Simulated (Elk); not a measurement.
# Optical spectrum of BeS, level by level

Settings are changed, step by step, from a base run on BeS. The cell comes from an older database entry, whose edges can differ from later determinations, mostly by under a per cent.

Program: Elk 11.2.3 (patched build). Level of theory: DFT, PBE, all-electron APW+lo, Dirac cores, scalar-relativistic bands, independent-particle optical response without local fields. Results are calculated unless marked as measured.

Most raw output is cut from this account.

The database entry behind the starting cell differs from later determinations by our own check (0.1 to 0.3 % short, probably kX units), so it need not match the best structure at ambient conditions.

## 1. Starting point

It takes space group F-43m (No. 216, cubic). The conventional cell has a = 4.850 Å, b = 4.850 Å, c = 4.850 Å, α = 90.00°, β = 90.00°, γ = 90.00°. Nearest to S lie 4 Be at 2.10 Å. Be has 4 S at 2.10 Å nearest. Farther neighbours and most contacts between anions are not listed.

Structure file:

```cif
data_structure
_symmetry_space_group_name_H-M 'F-43m'
_symmetry_Int_Tables_number 216
_cell_length_a 4.8500
_cell_length_b 4.8500
_cell_length_c 4.8500
_cell_angle_alpha 90.000
_cell_angle_beta 90.000
_cell_angle_gamma 90.000
_cell_volume 114.08
loop_
_atom_site_label
_atom_site_type_symbol
_atom_site_symmetry_multiplicity
_atom_site_Wyckoff_symbol
_atom_site_fract_x
_atom_site_fract_y
_atom_site_fract_z
_atom_site_occupancy
S1 S 4 c 0.25000 0.25000 0.25000 1
Be1 Be 4 a 0.00000 0.00000 0.00000 1
```

## 2. Ground state

The self-consistent density comes first; it also tells whether there is a gap, which decides the occupations and the need for a Drude term.

This step: DFT, PBE, all-electron APW+lo, Dirac cores, scalar-relativistic bands, ground state (Elk 11.2.3 (patched build)).

Input file elk.in:

```
tasks
  0
  120

xctype
  20

nempty
  14

lorbcnd
  .true.

rgkmax
  7.0

swidth
  0.0018375

maxscl
  100

epsengy
  1e-05

sppath
  './'

avec
  0.000000000000 4.582585852217 4.582585852217
  4.582585852217 0.000000000000 4.582585852217
  4.582585852217 4.582585852217 0.000000000000

atoms
  2
  'S.in'
  1
  0.750000000000 0.750000000000 0.750000000000   0.000 0.000 0.000
  'Be.in'
  1
  0.000000000000 0.000000000000 0.000000000000   0.000 0.000 0.000

ngridk
  12 12 12
```

Launch:

```
> OMP_NUM_THREADS=4 elk
```

Elapsed: 14 s, on 4 threads of Arm Neoverse V2, shared host; peak memory 0.1 GiB; 53 s of CPU time.

This step gave:

* total energy: -414.0 Ha
* Fermi energy: 5.131 eV
* DOS at the Fermi level: 2.00e-9 states/eV/cell
* gap on the k-mesh: 3.121 eV
* direct gap on the mesh: 5.695 eV

There is a gap, 3.12 eV on this mesh (points off the mesh can give less), so no carriers' term is needed.

## 3. Independent particles

The spectrum is a sum over vertical transitions between filled and empty bands at the fixed density, so many empty bands are needed.

This step: DFT, PBE, all-electron APW+lo, Dirac cores, scalar-relativistic bands, independent-particle optical response without local fields (Elk 11.2.3 (patched build)).

Changes to elk.in since step 2:

```diff
@@ -1,4 +1,6 @@
 tasks
-  0
-  120
+  121
+
+optcomp
+  1 1
 
@@ -17,9 +19,7 @@
 swidth
-  0.0018375
+  0.0055124
 
-maxscl
-  100
-
-epsengy
-  1e-05
+wplot
+  400 100 0
+  0.0 0.80849
```

Launch:

```
> OMP_NUM_THREADS=4 elk
```

The job ended after 1.4 s (4 threads; peak memory 0.04 GiB).

This step gave:

```
electronic dielectric constant ε∞, mean over x, y and z (by symmetry where fewer were run) : 5.540
main peak of Im epsilon, first axis                                                        : 6.939 eV
```

Values under the direct gap are tails of Lorentzian lines. Im ε, E ∥ x against photon energy; read off at these points:

photon energy (eV), Im ε, E ∥ x and a bar:
```
     0.00        0.0 
     0.50        0.0 
     1.00        0.0 
     1.50        0.0 
     2.00        0.1 
     2.50        0.1 
     3.00        0.1 
     3.50        0.2 
     4.00        0.2 
     4.50        0.3 #
     5.00        0.6 #
     5.50        1.8 ###
     6.00        8.3 #############
     6.50       14.5 #######################
     6.93       19.0 ##############################
     7.00       18.5 #############################
     7.50       15.3 ########################
     8.00        9.8 ###############
     8.50        6.9 ###########
     9.00        5.8 #########
     9.50        6.0 ##########
    10.00        4.0 ######
    10.50        2.0 ###
    11.00        1.8 ###
    11.50        2.7 ####
    12.00        2.4 ####
    12.50        1.5 ##
    13.00        1.2 ##
    13.50        1.3 ##
    14.00        0.9 #
    14.50        0.8 #
    15.00        0.8 #
    15.50        0.7 #
    16.00        0.5 #
    16.50        0.4 #
    17.00        0.6 #
    17.50        0.4 #
    18.00        0.3 
    18.50        0.3 #
    19.00        0.3 #
    19.50        0.3 
    20.00        0.4 #
    20.50        0.2 
    21.00        0.2 
    21.50        0.2
```

The Im ε, E ∥ x has its highest peak at 6.93 eV. 

## 4. RPA with local fields

Local fields let the induced charge screen the field inside the cell, which as a rule lowers ε, most along directions where the density is uneven.

This step: DFT, PBE, all-electron APW+lo, Dirac cores, scalar-relativistic bands, RPA, optical limit (Elk 11.2.3 (patched build)).

Changes to elk.in since step 3:

```diff
@@ -1,3 +1,9 @@
 tasks
-  121
+  320
+
+fxctype
+  1
+
+gmaxrf
+  2.2
```

Launch:

```
> OMP_NUM_THREADS=4 elk
```

The job ended after 58 s (4 threads; peak memory 0.05 GiB; 3.6 min of CPU time).

This step gave:

```
electronic dielectric constant ε∞, mean over x, y and z (by symmetry where fewer were run) : 4.871
main peak of Im epsilon, first axis                                                        : 6.971 eV
```

The runs together. The Im ε by photon energy; read off at these points:

```csv
photon energy (eV),base run,RPA with local fields
0,0,-
1,0.0254,0.0202
2,0.0578,0.0458
3,0.110,0.0865
4,0.222,0.172
5,0.620,0.467
6,8.34,5.95
7,18.5,14.6
8,9.81,8.70
9,5.78,5.05
10,3.95,4.73
11,1.81,1.84
12,2.35,2.49
13,1.22,1.31
14,0.878,1.20
15,0.821,0.975
16,0.498,0.685
17,0.588,0.713
18,0.312,0.425
19,0.348,0.456
20,0.388,0.506
21,0.167,0.350
```

ε∞ goes from 5.54 to 4.87 and the main peak goes from 6.94 to 6.97 eV, at 4.5 times the base run's time with the bands' step included (this step alone took 58 s, against 1.4 s).

## 5. ALDA kernel

ALDA on top of RPA lets exchange and correlation respond too.

This step: DFT, PBE, all-electron APW+lo, Dirac cores, scalar-relativistic bands, linear-response TDDFT with the ALDA kernel, optical limit (Elk 11.2.3 (patched build)).

Changes to elk.in since step 4:

```diff
@@ -4,3 +4,3 @@
 fxctype
-  1
+  3
```

Launch:

```
> OMP_NUM_THREADS=4 elk
```

Wall time 56 s (4 threads); peak memory 0.05 GiB.

This step gave:

```
electronic dielectric constant ε∞, mean over x, y and z (by symmetry where fewer were run) : 5.140
main peak of Im epsilon, first axis                                                        : 6.928 eV
```

The runs together. Table of Im ε by photon energy; read off at these points:

```csv
photon energy (eV),RPA with local fields,ALDA kernel
1,0.0202,0.0225
2,0.0458,0.0511
3,0.0865,0.0972
4,0.172,0.196
5,0.467,0.546
6,5.95,7.31
7,14.6,15.9
8,8.70,8.69
9,5.05,5.17
10,4.73,4.39
11,1.84,1.81
12,2.49,2.44
13,1.31,1.28
14,1.20,1.12
15,0.975,0.938
16,0.685,0.630
17,0.713,0.686
18,0.425,0.399
19,0.456,0.435
20,0.506,0.496
21,0.350,0.311
```

Against “RPA with local fields”: ε∞ goes from 4.87 to 5.14 and the main peak goes from 6.97 to 6.93 eV, at about the same cost with the bands' step included (this step alone took 56 s, against 58 s).

The Im ε (RPA with local fields) has its highest peak at 6.99 eV. 

## 6. Cost and result

Times include the step that made the bands; memory is that of the last step alone.

Times are for 4 threads of Arm Neoverse V2, shared host. Results by setting:

```csv
no.,run,"electronic dielectric constant ε∞, mean over x, y and z (by symmetry where fewer were run)","main peak of Im epsilon, first axis (eV)",time,memory (GiB)
1,independent particles,5.540,6.939,16 s,0.04
2,RPA with local fields,4.871,6.971,72 s,0.05
3,ALDA kernel,5.140,6.928,70 s,0.05
```

## 7. Summary of results

- electronic dielectric constant ε∞, mean over x, y and z (by symmetry where fewer were run) (independent particles): 5.54
- main peak of Im epsilon, first axis: 6.94 eV

**Reading.** ε∞ moves most in “RPA with local fields” (-12 %) and “ALDA kernel, local fields included” (-7 %). On the mesh the gap is 3.12 eV and the least direct gap 5.69 eV, so on this mesh the band edges lie at different points. Across the runs of step 6 the electronic dielectric constant ε∞, mean over x, y and z (by symmetry where fewer were run) runs from 4.87 (RPA with local fields) to 5.54 (independent particles), while the wall time spans a factor of 4.5. In the base spectrum excitons and phonon-assisted transitions are missing, and so are local fields; PBE gaps are as a rule too small, which pulls the onset down and ε∞ up. The sum runs over mesh points, so small or evenly spaced maxima can still be ripples of the mesh.

[Machine, clock and banner lines and Python warnings are left out of the logs.]

[Logs are printed without paths, hosts, clocks, repeated set-up lines and the standing remarks that a program may print on its own settings, such as how far it seeks lower states.]

[Hosts, paths, dates, database ids (printed as entryN), source tags and the programs' standing remarks are cut or masked in the printed files.]
